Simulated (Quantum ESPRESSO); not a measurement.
# Bands by layer and vacuum level of bilayer T-CdBr2, part 2 of 3

Aim: the bands that angle-resolved photoemission would see on bilayer T-CdBr2, and the vacuum level. Spin–orbit coupling is left out of the bands unless a step names it.

Quantum ESPRESSO 7.5; DFT, PBEsol, plane waves, ultrasoft GBRV pseudopotentials, scalar-relativistic.

So far, gap on the k-mesh (eV): step 2 (relaxation) 3.04.

**3. Self-consistent run**

The self-consistent run comes first.

Input file scf.in:

```
&control
  calculation = 'scf'
  prefix = 'pes'
  outdir = './tmp'
  pseudo_dir = './pp'
  tprnfor = .true.
/
&system
  ibrav = 0
  nat = 6
  ntyp = 2
  ecutwfc = 40.0
  ecutrho = 200.0
  occupations = 'smearing'
  nbnd = 37
  smearing = 'fd'
  degauss = 0.00147
/
&electrons
  conv_thr = 3.6e-08
  mixing_beta = 0.3
  electron_maxstep = 120
  mixing_mode = 'local-TF'
/
ATOMIC_SPECIES
Br 79.9040 br_pbesol_v1.4.uspp.F.UPF
Cd 112.4140 cd_pbesol_v1.uspp.F.UPF
CELL_PARAMETERS angstrom
 3.949999880 0.000000000 0.000000000
 -1.974999940 3.420798650 0.000000000
 0.000000000 0.000000000 24.334997310
ATOMIC_POSITIONS crystal
Br 0.000000000 0.000000000 0.691929200
Cd 0.333333330 0.666666670 0.627701990
Br 0.666666670 0.333333330 0.563710510
Br 0.333333330 0.666666670 0.436289490
Cd 0.666666670 0.333333330 0.372298010
Br 0.000000000 0.000000000 0.308070800
K_POINTS automatic
12 12 1 0 0 0
```

On the command line:

```
OMP_NUM_THREADS=1 mpirun -n 4 pw.x -nk 4 -in scf.in > scf.out
```

The log of the run:

```text
[banner, memory and clock lines left out]
Program PWSCF v.7.5 starts

          URL

     Message from routine setup:
     using ibrav=0 with symmetry is DISCOURAGED, use correct ibrav instead

     G-vector sticks info

     bravais-lattice index     =            0
     lattice parameter (alat)  =       7.4644  a.u.
     unit-cell volume          =    2218.9755 (a.u.)^3
     number of atoms/cell      =            6
     number of atomic types    =            2
     number of electrons       =        52.00
     number of Kohn-Sham states=           37
     kinetic-energy cutoff     =      40.0000  Ry
     charge density cutoff     =     200.0000  Ry
     scf convergence threshold =      3.6E-08
     mixing beta               =       0.3000
     number of iterations used =            8  local-TF  mixing
     Exchange-correlation= SLA  PW   PSX  PSC
                           (   1   4  10   8   0   0   0)

     celldm(1)=   7.464418  celldm(2)=   0.000000  celldm(3)=   0.000000
     celldm(4)=   0.000000  celldm(5)=   0.000000  celldm(6)=   0.000000

     crystal axes: (cart. coord. in units of alat)
               a(1) = (   1.000000   0.000000   0.000000 )
               a(2) = (  -0.500000   0.866025   0.000000 )
               a(3) = (   0.000000   0.000000   6.160759 )

     reciprocal axes: (cart. coord. in units 2 pi/alat)
               b(1) = (  1.000000  0.577351 -0.000000 )
               b(2) = (  0.000000  1.154701  0.000000 )
               b(3) = (  0.000000 -0.000000  0.162318 )

     PseudoPot. # 1 for Br read from file:
     ./pp/br_pbesol_v1.4.uspp.F.UPF
     Pseudo is Ultrasoft + core correction, Zval =  7.0
     Generated by new atomic code, or converted to UPF format
     Using radial grid of  879 points,  6 beta functions with:
                l(1) =   0
                l(2) =   0
                l(3) =   1
                l(4) =   1
                l(5) =   2
                l(6) =   2
     Q(r) pseudized with  8 coefficients,  rinner =    1.200   1.200   1.200
                                                       1.200   1.200

     PseudoPot. # 2 for Cd read from file:
     ./pp/cd_pbesol_v1.uspp.F.UPF
     Pseudo is Ultrasoft + core correction, Zval = 12.0
     Generated by new atomic code, or converted to UPF format
     Using radial grid of  889 points,  6 beta functions with:
                l(1) =   0
                l(2) =   0
                l(3) =   1
                l(4) =   1
                l(5) =   2
                l(6) =   2
     Q(r) pseudized with  6 coefficients,  rinner =    1.000   1.000   1.000
                                                       1.000   1.000

     atomic species   valence    mass     pseudopotential
     Br                7.00    79.90400     Br( 1.00)
     Cd               12.00   112.41400     Cd( 1.00)

     12 Sym. Ops., with inversion, found

   Cartesian axes

     site n.     atom                  positions (alat units)
         1        Br     tau(   1) = (   0.0000000   0.0000000   4.2628090  )
         2        Cd     tau(   2) = (  -0.0000000   0.5773500   3.8671207  )
         3        Br     tau(   3) = (   0.5000000   0.2886750   3.4728846  )
         4        Br     tau(   4) = (  -0.0000000   0.5773500   2.6878744  )
         5        Cd     tau(   5) = (   0.5000000   0.2886750   2.2936383  )
         6        Br     tau(   6) = (   0.0000000   0.0000000   1.8979500  )

     number of k points=    19  Fermi-Dirac smearing, width (Ry)=  0.0015
                       cart. coord. in units 2pi/alat
        k(    1) = (   0.0000000   0.0000000   0.0000000), wk =   0.0138889
        k(    2) = (   0.0000000   0.0962251   0.0000000), wk =   0.0833333
        k(    3) = (   0.0000000   0.1924502   0.0000000), wk =   0.0833333
        k(    4) = (   0.0000000   0.2886753   0.0000000), wk =   0.0833333
        k(    5) = (   0.0000000   0.3849004   0.0000000), wk =   0.0833333
        k(    6) = (   0.0000000   0.4811254   0.0000000), wk =   0.0833333
        k(    7) = (   0.0000000  -0.5773505   0.0000000), wk =   0.0416667
        k(    8) = (   0.0833333   0.1443376   0.0000000), wk =   0.0833333
        k(    9) = (   0.0833333   0.2405627   0.0000000), wk =   0.1666667
        k(   10) = (   0.0833333   0.3367878   0.0000000), wk =   0.1666667
        k(   11) = (   0.0833333   0.4330129   0.0000000), wk =   0.1666667
        k(   12) = (   0.0833333   0.5292380   0.0000000), wk =   0.1666667
        k(   13) = (   0.1666667   0.2886753   0.0000000), wk =   0.0833333
        k(   14) = (   0.1666667   0.3849004   0.0000000), wk =   0.1666667
        k(   15) = (   0.1666667   0.4811254   0.0000000), wk =   0.1666667
        k(   16) = (   0.1666667   0.5773505   0.0000000), wk =   0.0833333
        k(   17) = (   0.2500000   0.4330129   0.0000000), wk =   0.0833333
        k(   18) = (   0.2500000   0.5292380   0.0000000), wk =   0.1666667
        k(   19) = (   0.3333333   0.5773505   0.0000000), wk =   0.0277778

     Dense  grid:   106059 G-vectors     FFT dimensions: (  36,  36, 216)

     Smooth grid:    75569 G-vectors     FFT dimensions: (  32,  32, 192)

     Check: negative core charge=   -0.000001

     Initial potential from superposition of free atoms

     starting charge      50.9998, renormalised to      52.0000

     negative rho (up, down):  4.823E-02 0.000E+00
     Starting wfcs are   34 randomized atomic wfcs +    3 random wfcs

     per-process dynamical memory:   100.3 Mb

     Self-consistent Calculation

     iteration #  1     ecut=    40.00 Ry     beta= 0.30
     Davidson diagonalization with overlap
     ethr =  1.00E-02,  avg # of iterations =  6.4

     Threshold (ethr) on eigenvalues was too large:
     Diagonalizing with lowered threshold

     Davidson diagonalization with overlap
     ethr =  8.95E-05,  avg # of iterations = 15.3

     negative rho (up, down):  4.737E-02 0.000E+00

     total energy              =    -391.39965450 Ry
     estimated scf accuracy    <       0.05456047 Ry

     iteration #  2     ecut=    40.00 Ry     beta= 0.30
     Davidson diagonalization with overlap
     ethr =  1.05E-04,  avg # of iterations =  1.0

     negative rho (up, down):  4.585E-02 0.000E+00

     total energy              =    -391.38332298 Ry
     estimated scf accuracy    <       0.03545199 Ry

     iteration #  3     ecut=    40.00 Ry     beta= 0.30
     Davidson diagonalization with overlap
     ethr =  6.82E-05,  avg # of iterations =  2.0

     negative rho (up, down):  4.789E-02 0.000E+00

     total energy              =    -391.38885382 Ry
[...]
iteration #  9     ecut=    40.00 Ry     beta= 0.30
     Davidson diagonalization with overlap
     ethr =  1.49E-08,  avg # of iterations =  5.1

     negative rho (up, down):  4.841E-02 0.000E+00

     total energy              =    -391.38982124 Ry
     estimated scf accuracy    <       0.00000318 Ry

     iteration # 10     ecut=    40.00 Ry     beta= 0.30
     Davidson diagonalization with overlap
     ethr =  6.11E-09,  avg # of iterations =  3.1

     negative rho (up, down):  4.849E-02 0.000E+00

     total energy              =    -391.38982054 Ry
     estimated scf accuracy    <       0.00000217 Ry

     iteration # 11     ecut=    40.00 Ry     beta= 0.30
     Davidson diagonalization with overlap
     ethr =  4.18E-09,  avg # of iterations =  3.6

     negative rho (up, down):  4.858E-02 0.000E+00

     total energy              =    -391.38982194 Ry
     estimated scf accuracy    <       0.00000099 Ry

     iteration # 12     ecut=    40.00 Ry     beta= 0.30
     Davidson diagonalization with overlap
     ethr =  1.90E-09,  avg # of iterations =  5.1

     negative rho (up, down):  4.854E-02 0.000E+00

     total energy              =    -391.38982225 Ry
     estimated scf accuracy    <       0.00000469 Ry

     iteration # 13     ecut=    40.00 Ry     beta= 0.30
     Davidson diagonalization with overlap
     ethr =  1.90E-09,  avg # of iterations =  1.3

     negative rho (up, down):  4.857E-02 0.000E+00

     total energy              =    -391.38982092 Ry
     estimated scf accuracy    <       0.00000365 Ry

     iteration # 14     ecut=    40.00 Ry     beta= 0.30
     Davidson diagonalization with overlap
     ethr =  1.90E-09,  avg # of iterations =  2.8

     negative rho (up, down):  4.855E-02 0.000E+00

     total energy              =    -391.38982096 Ry
     estimated scf accuracy    <       0.00000080 Ry

     iteration # 15     ecut=    40.00 Ry     beta= 0.30
     Davidson diagonalization with overlap
     ethr =  1.54E-09,  avg # of iterations =  2.8

     negative rho (up, down):  4.854E-02 0.000E+00

     total energy              =    -391.38982102 Ry
     estimated scf accuracy    <       0.00000019 Ry

     iteration # 16     ecut=    40.00 Ry     beta= 0.30
     Davidson diagonalization with overlap
     ethr =  3.62E-10,  avg # of iterations =  5.1

     negative rho (up, down):  4.853E-02 0.000E+00

     End of self-consistent calculation

          k = 0.0000 0.0000 0.0000 (  9483 PWs)   bands (ev):

   -15.4965 -15.4004 -15.0156 -14.9177  -8.5435  -8.5435  -8.5423  -8.5423
    -8.4048  -8.3848  -8.2124  -8.2124  -8.2122  -8.2122  -5.0152  -4.6798
    -2.8009  -2.1494  -2.1494  -2.1201  -2.0698  -2.0698  -1.6607  -1.6607
    -1.5950  -1.5950   1.4471   2.1209   3.6209   3.6304   5.0122   5.3146
     6.0895   6.4271   6.4271   6.5654   6.5654

          k = 0.0000 0.0962 0.0000 (  9499 PWs)   bands (ev):

   -15.4664 -15.3720 -15.0068 -14.9125  -8.5327  -8.5314  -8.5303  -8.5278
    -8.3893  -8.3707  -8.2180  -8.2179  -8.2130  -8.2127  -5.0020  -4.7074
    -2.7960  -2.3989  -2.3142  -2.2242  -2.1391  -2.0620  -1.8504  -1.7858
    -1.6756  -1.6004   1.7192   2.2882   3.9058   3.9311   5.0815   5.3454
     5.9372   6.2537   6.3493   6.5476   6.6766

          k = 0.0000 0.1925 0.0000 (  9533 PWs)   bands (ev):

   -15.3820 -15.2927 -14.9828 -14.8989  -8.5065  -8.5050  -8.4960  -8.4845
    -8.3458  -8.3313  -8.2334  -8.2325  -8.2099  -8.2096  -4.9746  -4.8006
    -3.0652  -2.8496  -2.5458  -2.4193  -2.4013  -2.3234  -2.2632  -1.8882
    -1.7145  -1.6177   2.2696   2.5879   4.4014   4.5575   5.2314   5.4053
     5.6513   6.1040   6.4677   6.8405   6.9157

          k = 0.0000 0.2887 0.0000 (  9523 PWs)   bands (ev):

   -15.2601 -15.1798 -14.9501 -14.8824  -8.4813  -8.4795  -8.4498  -8.4317
    -8.2803  -8.2701  -8.2524  -8.2480  -8.1922  -8.1919  -4.9789  -4.9621
    -3.6334  -3.4133  -2.9502  -2.6696  -2.6383  -2.5648  -2.3941  -1.8438
    -1.7639  -1.6441   2.6016   2.6656   4.3344   4.7556   5.6913   5.8359
     6.0670   6.3589   6.8032   7.0585   7.1249

          k = 0.0000 0.3849 0.0000 (  9509 PWs)   bands (ev):

[...]
6.6360   6.7040   6.8880   7.0153   7.2520

          k = 0.0000 0.4811 0.0000 (  9457 PWs)   bands (ev):

[...]
6.7647   6.8412   6.9142   7.2581   7.2892

          k = 0.0000-0.5774 0.0000 (  9426 PWs)   bands (ev):

[...]
6.6222   6.7400   6.8690   7.2464   7.9663

          k = 0.0833 0.1443 0.0000 (  9519 PWs)   bands (ev):

[...]
5.6166   6.1124   6.3276   6.7564   6.8512

          k = 0.0833 0.2406 0.0000 (  9526 PWs)   bands (ev):

[...]
5.7407   6.1957   6.4242   6.9472   7.0596

          k = 0.0833 0.3368 0.0000 (  9495 PWs)   bands (ev):

[...]
6.2427   6.5115   6.6419   7.0322   7.0661

          k = 0.0833 0.4330 0.0000 (  9490 PWs)   bands (ev):

[...]
6.6724   6.8283   6.8568   6.9553   7.1853

          k = 0.0833 0.5292 0.0000 (  9451 PWs)   bands (ev):

[...]
6.7039   6.7988   6.8989   7.0348   7.7397

          k = 0.1667 0.2887 0.0000 (  9497 PWs)   bands (ev):

[...]
6.1284   6.3058   6.4535   6.9992   7.2112

          k = 0.1667 0.3849 0.0000 (  9477 PWs)   bands (ev):

[...]
6.5109   6.7089   6.7651   7.1263   7.2586

          k = 0.1667 0.4811 0.0000 (  9438 PWs)   bands (ev):

[...]
6.5288   7.0088   7.1214   7.1426   7.5531

          k = 0.1667 0.5774 0.0000 (  9440 PWs)   bands (ev):

[...]
6.4428   7.0582   7.0851   7.1880   8.0122

          k = 0.2500 0.4330 0.0000 (  9440 PWs)   bands (ev):

[...]
6.8802   6.9698   7.2351   7.5841   7.6188

          k = 0.2500 0.5292 0.0000 (  9442 PWs)   bands (ev):

   -14.9281 -14.8964 -14.8673 -14.8648  -8.3899  -8.3837  -8.3232  -8.3209
    -8.2390  -8.2254  -8.1911  -8.1866  -8.1523  -8.1459  -5.2499  -5.1635
    -4.2345  -4.0971  -3.8193  -3.7742  -3.5018  -3.2777  -2.3188  -2.1505
    -2.0244  -1.8927   2.6885   2.8544   5.3887   5.4725   5.8672   6.1298
     6.9729   7.3151   7.5282   7.6150   7.9391

          k = 0.3333 0.5774 0.0000 (  9420 PWs)   bands (ev):

   -14.8981 -14.8981 -14.8592 -14.8592  -8.3390  -8.3317  -8.3315  -8.3315
    -8.2102  -8.2102  -8.2083  -8.2083  -8.1746  -8.1746  -5.1971  -5.1971
    -4.0521  -3.9882  -3.9882  -3.8575  -3.6104  -3.6104  -2.2034  -2.1068
    -2.1068  -2.0095   2.8276   2.8276   5.4066   5.7354   5.7354   6.1039
     7.5053   7.5053   7.7081   7.8413   7.8416

     the Fermi energy is    -0.7535 ev

!    total energy              =    -391.38982114 Ry
     estimated scf accuracy    <          4.5E-09 Ry
     smearing contrib. (-TS)   =       0.00000000 Ry
     internal energy E=F+TS    =    -391.38982114 Ry

     The total energy is F=E-TS. E is the sum of the following terms:
     one-electron contribution =   -1584.78063734 Ry
     hartree contribution      =     815.78832361 Ry
     xc contribution           =    -156.86960178 Ry
     ewald contribution        =     534.47209437 Ry

     convergence has been achieved in  16 iterations

     negative rho (up, down):  4.853E-02 0.000E+00

     Forces acting on atoms (cartesian axes, Ry/au):

     atom    1 type  1   force =     0.00000000    0.00000000    0.00176201
     atom    2 type  2   force =    -0.00000000   -0.00000000    0.00112079
     atom    3 type  1   force =     0.00000000   -0.00000000   -0.00039629
     atom    4 type  1   force =     0.00000000   -0.00000000    0.00039629
     atom    5 type  2   force =     0.00000000   -0.00000000   -0.00112079
     atom    6 type  1   force =    -0.00000000   -0.00000000   -0.00176201

     Total force =     0.003006     Total SCF correction =     0.000102

     XML data file, charge density, pseudopotentials, collected wavefunctions

                                        0.00s GPU  (     515 calls)
```

Wall time 3.5 min (4 MPI ranks of Intel Xeon at 2.50GHz (Skylake/Cascade Lake), shared host); 13 min of CPU time.

This step gave:

```
free energy  : -5325.1298 eV
Fermi energy : -0.7535 eV
```

**4. Planar potential and vacuum level**

pp.x writes the bare plus Hartree potential and average.x takes its planar mean, whose flat part in the vacuum is the vacuum level.

Input file pp.in:

```
&inputpp
  prefix = 'pes'
  outdir = './tmp'
  filplot = 'v.dat'
  plot_num = 11
/
```

Input file average.in:

```
1
v.dat
1.0
400
3
3.779
```

On the command line:

```
OMP_NUM_THREADS=1 pp.x -in pp.in > pp.out
OMP_NUM_THREADS=1 average.x < average.in > average.out
```

The log of the run:

```text
[banner, memory and clock lines left out]
Program POST-PROC v.7.5 starts

          URL

     ./tmp/pes.save/

     IMPORTANT: XC functional enforced from input :
     Exchange-correlation= PBESOL
                           (   1   4  10   8   0   0   0)
     Any further DFT definition will be discarded
     Please, verify this is what you really want

     G-vector sticks info

     Check: negative core charge=   -0.000001

     negative rho (up, down):  4.853E-02 0.000E+00

     Calling punch_plot, plot_num =  11
     Writing data to file  v.dat
     Message from routine chdens:
     namelist plot not found or invalid, exiting
```

It took 6.9 s on 1 MPI rank.

This step gave:

```
ionisation potential, upper face                                    : 7.129 eV
upper vacuum level less the lowest empty level (Kohn–Sham affinity) : 4.087 eV
ionisation potential, lower face                                    : 7.129 eV
```

The planar mean, electrostatic potential oscillates, so the rows of the table below give means over windows of 1 Å about each position, cut where the curve ends. Its maxima inside the range that stand out by 2 % of the span (Å: eV): 7.5: 8.82, 10.6: 8.77, 12.2: 6.57, 13.7: 8.77, 16.9: 8.82. Its minima: 6.9: 1.63, 9.1: -4.72, 11.2: 1.63, 13.1: 1.63, 15.3: -4.72, 17.4: 1.63.

From the valence-band maximum. Planar mean, electrostatic potential against z; means over each step:

| z (Å) | planar mean, electrostatic potential (eV) |
| --- | --- |
| 0 | 7.13 |
| 1 | 7.13 |
| 2 | 7.13 |
| 3 | 7.13 |
| 4 | 7.13 |
| 5 | 7.11 |
| 6 | 6.60 |
| 7 | 4.57 |
| 8 | 1.68 |
| 9 | -3.87 |
| 10 | 0.380 |
| 11 | 4.92 |
| 12 | 6.13 |
| 13 | 4.04 |
| 14 | 3.78 |
| 15 | -3.47 |
| 16 | -1.57 |
| 17 | 5.41 |
| 18 | 5.60 |
| 19 | 7.07 |
| 20 | 7.13 |
| 21 | 7.13 |
| 22 | 7.13 |
| 23 | 7.13 |
| 24 | 7.13 |

(Part 2 of 3 ends here.)

[Logs are printed without paths, hosts, clocks, repeated set-up lines and the standing remarks that a program may print on its own settings, such as how far it seeks lower states.]

[Hosts, paths, dates, database ids (printed as entryN), source tags and the programs' standing remarks are cut or masked in the printed files.]

[Maps of the electrostatic potential energy from the unnamed code leave out the sawtooth potential of an applied field or a dipole correction, so their vacuum need not be flat; work functions include it.]
